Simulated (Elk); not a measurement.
# BaF2 (Fm-3m): refractive index against wavelength

The refractive index of BaF2 (Fm-3m) below the direct gap (6.56 eV on the mesh) is read from one computed spectrum, n = √(Re ε).

Cell: a, b, c = 4.384, 4.384, 4.384 Å (primitive vectors), 3 atoms.

Method: Elk 11.2.3 (patched build), LDA, independent particles, k-mesh 9×9×9, Lorentzian half width 0.15 eV.

Launch of the response step: `OMP_NUM_THREADS=4 elk`. The run took 18 s, its band step included, on 4 threads of Arm Neoverse N1, on a shared host.

| wavelength (nm) | photon energy E (eV) | n |
| --- | --- | --- |
| 633 | 1.959 | 1.6007 |
| 532 | 2.331 | 1.6065 |
| 450 | 2.755 | 1.6145 |
| 405 | 3.061 | 1.6214 |
| 365 | 3.397 | 1.6302 |
| 308 | 4.025 | ? |
| 266 | 4.661 | 1.6778 |

In the single-oscillator model n² − 1 = E₀E_d/(E₀² − E²), so 1/(n² − 1) = E₀/E_d − E²/(E₀E_d) is linear in E².

Working, on the rows shown:

| x = E² (eV²) | y = 1/(n² − 1) |
| --- | --- |
| 3.83641 | 0.640106 |
| 5.43137 | 0.632574 |
| 7.59115 | 0.622428 |
| 9.37179 | 0.613897 |
| 11.5384 | 0.603299 |
| 21.7255 | 0.55096 |

Means: x̄ = 9.9158, ȳ = 0.61054. Σ(x − x̄)(y − ȳ) = -1.023, Σ(x − x̄)² = 204.9. Slope = -1.023 / 204.9 = -0.004995; intercept = ȳ − slope · x̄ = 0.66008. Turned back into n, the line misses the rows shown by at most 0.00073.

Problem. Predict the last column of the withheld row from the fit.

Solution. At x = 16.204 the line gives y = 0.57913, that is 1.6513. The run gave 1.6505, so the interpolation is off by 0.00078, 1.0 % of the range in the table.

Refitted with all rows, the slope is -0.004976 and the intercept 0.65999. These give E₀ = √(intercept/−slope) = 11.52 eV and E_d = E₀/intercept = 17.5 eV; E₀ is 1.8 times the direct gap. The electronic limit at long wavelengths, without lattice vibrations, is n = √(1 + 1/intercept) = 1.586. Excitons are left out and so are local fields; LDA gaps are as a rule too small. The values come from a sum over the points of one k-mesh and carry its error, which grows as the direct gap shrinks. Spin-orbit coupling is left out.
